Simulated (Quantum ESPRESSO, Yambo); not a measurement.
# BaO2 (Cmmm): G0W0 on several meshes in Yambo, part 2 of 2

How does the mesh move the gap of BaO2 (Cmmm)?

Quantum ESPRESSO 7.5 and Yambo 5.3.0; LDA and many-body steps on it, plane waves. Known limits of the many-body steps: not at the basis limit; no spin-orbit coupling; coarse k mesh.

So far. Step 4 (4×4×4): The gap on the mesh goes from 2.21 eV to 4.03 eV, a correction of +1.82 eV. Step 5 (Empty states on the mesh, 2×2×2 mesh, 79 bands): On this mesh the gap is 2.208 eV.

### Step 6. Conversion and set-up

This step: Yambo 5.3.0; conversion and set-up on LDA, plane waves, norm-conserving pseudopotentials.

Started as:

```sh
$ (cd o/x.save; p2y > p2y.log; mv SAVE ../..); yambo > setup.log
```

What it wrote:

```text
 Yambo, version 5.3.0

 [02] CORE Variables Setup
 =========================

  [02.01] Unit cells
  ==================

  Cell kind             :  FC-ORTHOROMBIC (b<a)
  Atoms in the cell     :  Ba  O
  number of Ba atoms    :  1
  number of O  atoms    :  2

  List of atomic masses
  Mass of Ba    :  137.3300
  Mass of O     :  15.99900

  List of atomic coordinates    : [cc]
  Ba1       :  0.000000  0.000000  0.000000  order 1
  O1       :  3.661722  1.439167  3.461733  order 2
  O2       :  3.661722 -1.439167  3.461733  order 3

[...]
IBZ Q-points                                      :   6
 BZ  Q-points                                      :   8

 K/Q-points units:
 rlu = crystal or reduced units; cc = cartesian coordinates; iku = interal k-units

 Q [1]          [rlu]:  0.000000  0.000000  0.000000
 Q [2]          [rlu]:  0.000000  0.000000 -0.500000
 Q [3]          [rlu]:  0.62783E-16 -0.50000       0.0000
 Q [4]          [rlu]:  0.62783E-16 -0.50000     -0.50000
 Q [5]          [rlu]:  0.500000 -0.500000  0.000000
 Q [6]          [rlu]:  0.500000 -0.500000  0.500000

  [03.01] X indexes
  =================

   [03.01.01] Sigma indexes
   ========================

 [06] Game Over & Game summary
```

### Step 7. 2×2×2

This step: G0W0 on LDA, plane waves, norm-conserving pseudopotentials.

Input file gw10.in:

```
HF_and_locXC
gw0
dyson
ppa
em1d
rim_cut
RandQpts= 1000000
RandGvec= 1 RL
EXXRLvcs= 72 Ry
VXCRLvcs= 288 Ry
Chimod= "HARTREE"
% BndsRnXp
 1 | 79 |
%
NGsBlkXp= 8.5 Ry
% LongDrXp
 1 | 1 | 1 |
%
% GbndRnge
 1 | 79 |
%
DysSolver= "n"
ExtendOut
PPAPntXp= 27.21138 eV
% QPkrange
 6 | 6 | 10 | 13 |
 1 | 1 | 10 | 13 |
%
```

Started as:

```sh
$ OMP_NUM_THREADS=1 mpirun -n 4 yambo -F gw10.in -J gw10 -C gw10 > gw10.log
```

What it wrote:

```text
 Yambo, version 5.3.0

 [02] CORE Variables Setup
 =========================

  [... cell, symmetries and grids as in the set-up ...]

  [02.05] Energies & Occupations
  ==============================

  [X] === General ===
  [X] Electronic Temperature                        :  0.000000  0.000000 [eV K]
  [X] Bosonic    Temperature                        :  0.000000  0.000000 [eV K]
  [X] Finite Temperature mode                       : no
  [X] El. density                                   :  0.39123E+24 [cm-3]
  [X] Fermi Level                                   :  6.955501 [eV]

  [X] === Gaps and Widths ===
  [X] Conduction Band Min                           :  2.207563 [eV]
  [X] Valence Band Max                              :  0.000000 [eV]
  [X] Filled Bands                                  :  11
  [X] Empty Bands                                   :   12   79
  [X] Direct Gap                                    :  2.352642 [eV]
  [X] Direct Gap localized at k                     :  1
  [X] Indirect Gap                                  :  2.207563 [eV]
  [X] Indirect Gap between kpts                     :   6   1
  [X] Last valence band width                       :  1.121057 [eV]
  [X] 1st conduction band width                     :  1.688024 [eV]

 [03] Transferred momenta grid and indexing
 ==========================================

 IBZ Q-points                                      :   6
 BZ  Q-points                                      :   8

 K/Q-points units:
 rlu = crystal or reduced units; cc = cartesian coordinates; iku = interal k-units

 Q [1]          [rlu]:  0.000000  0.000000  0.000000
 Q [2]          [rlu]:  0.000000  0.000000 -0.500000
 Q [3]          [rlu]:  0.62783E-16 -0.50000       0.0000
[...]
[Hartree-Fock] Finite Temperature mode            : no
  [Hartree-Fock] El. density                        :  0.39123E+24 [cm-3]
  [Hartree-Fock] Fermi Level                        :  6.955501 [eV]

  [Hartree-Fock] === Gaps and Widths ===
  [Hartree-Fock] Conduction Band Min                :  2.417749 [eV]
  [Hartree-Fock] Valence Band Max                   : -0.201662 [eV]
  [Hartree-Fock] Filled Bands                       :  11
  [Hartree-Fock] Empty Bands                        :   12   79
  [Hartree-Fock] Direct Gap                         :  2.631655 [eV]
  [Hartree-Fock] Direct Gap localized at k          :   5
  [Hartree-Fock] Indirect Gap                       :  2.619411 [eV]
  [Hartree-Fock] Indirect Gap between kpts          :   3   5
  [Hartree-Fock] Last valence band width            :  5.435734 [eV]
  [Hartree-Fock] 1st conduction band width          :  5.674351 [eV]

 [08] Dyson equation: Newton solver
 ==================================

  [08.01] G0W0 (W PPA)
  ====================

  [  GW  ] Bands range     :    1   79
  [GW/PPA] G damping       :  0.100000 [eV]

  QP @ state[ 1 ] K range:  1  1
  QP @ state[ 1 ] b range:  10  13
  QP @ state[ 2 ] K range:   6   6
  QP @ state[ 2 ] b range:  10  13

   Sc/G bands                                       :    1   79
   Sc/G damping                                     :  0.100000 ev
   Sc bands terminator                              : no
   Sx RL components                                 :   3923

   QP @ state[ 1 ] K range                          :  1  1
   QP @ state[ 1 ] b range                          :  10  13
   QP @ state[ 2 ] K range                          :   6   6
   QP @ state[ 2 ] b range                          :  10  13
   GF energies kind                                 : Slater exchange(X)+Perdew & Wang(C)
   GF WF`s kind                                     : Slater exchange(X)+Perdew & Wang(C)
   Xs energies kind                                 : Slater exchange(X)+Perdew & Wang(C)
   Xs WF`s kind                                     : Slater exchange(X)+Perdew & Wang(C)

 [11] Game Over & Game summary
```

Numbers from this step:

* G0W0 gap on the points computed: 3.842 eV
* starting gap on the mesh: 2.208 eV
* k of the valence top: -0.5, -0.5, -0.5
* k of the conduction bottom: 0, 0, 0
* least direct G0W0 gap on the computed points: 3.987 eV
* Z at the valence top: 0.7734
* Z at the conduction bottom: 0.8505

Against G0W0 in Yambo (4×4×4 mesh, 79 bands, screening to 115.6 eV, Godby-Needs plasmon pole), the gap moves by −0.185 eV.

### Step 8. Side by side

```
  run   mesh  bands  screening cutoff (eV)  DFT gap (eV)  gap on the mesh (eV)  direct (eV)
4×4×4  4×4×4     79                  115.6         2.208                 4.027        4.204
2×2×2  2×2×2     79                  115.6         2.208                 3.842        3.987
```

### Step 9. Outcome

| Property | Result |
| --- | --- |
| 4×4×4 | 4.027 eV |
| 2×2×2 | 3.842 eV |
| known limits | not at the basis limit; no spin-orbit coupling; coarse k mesh |

**Reading.** 2×2×2: −0.185 eV against 4×4×4. Bands and cutoff are finite, so the gap is not at the basis limit. The miss can reach some tenths of an eV and take either sign; the mesh is an error of its own. In the G0W0 runs levels were corrected at 2 k points alone, so a gap called «on the mesh» is the least over those, and an edge elsewhere would be missed. The 4×4×4 mesh is coarse for this cell, which bears on the long-range parts of exchange and screening. Mesh or cutoff lie under what a gap needs, so these runs test behaviour and cost; their gaps are not to be quoted. The many-body steps are scalar-relativistic: spin-orbit coupling is not in them.

[Paths, hosts, dates, memory and timing lines, banners, echoed tables and standing remarks are left out of the program output.]

[Logs are printed without paths, hosts, clocks, repeated set-up lines and the standing remarks that a program may print on its own settings, such as how far it seeks lower states.]

[Runs of the session that timed out or met a known fault of the program may be left out.]

[Hosts, paths, dates, database ids (printed as entryN), source tags and the programs' standing remarks are cut or masked in the printed files.]
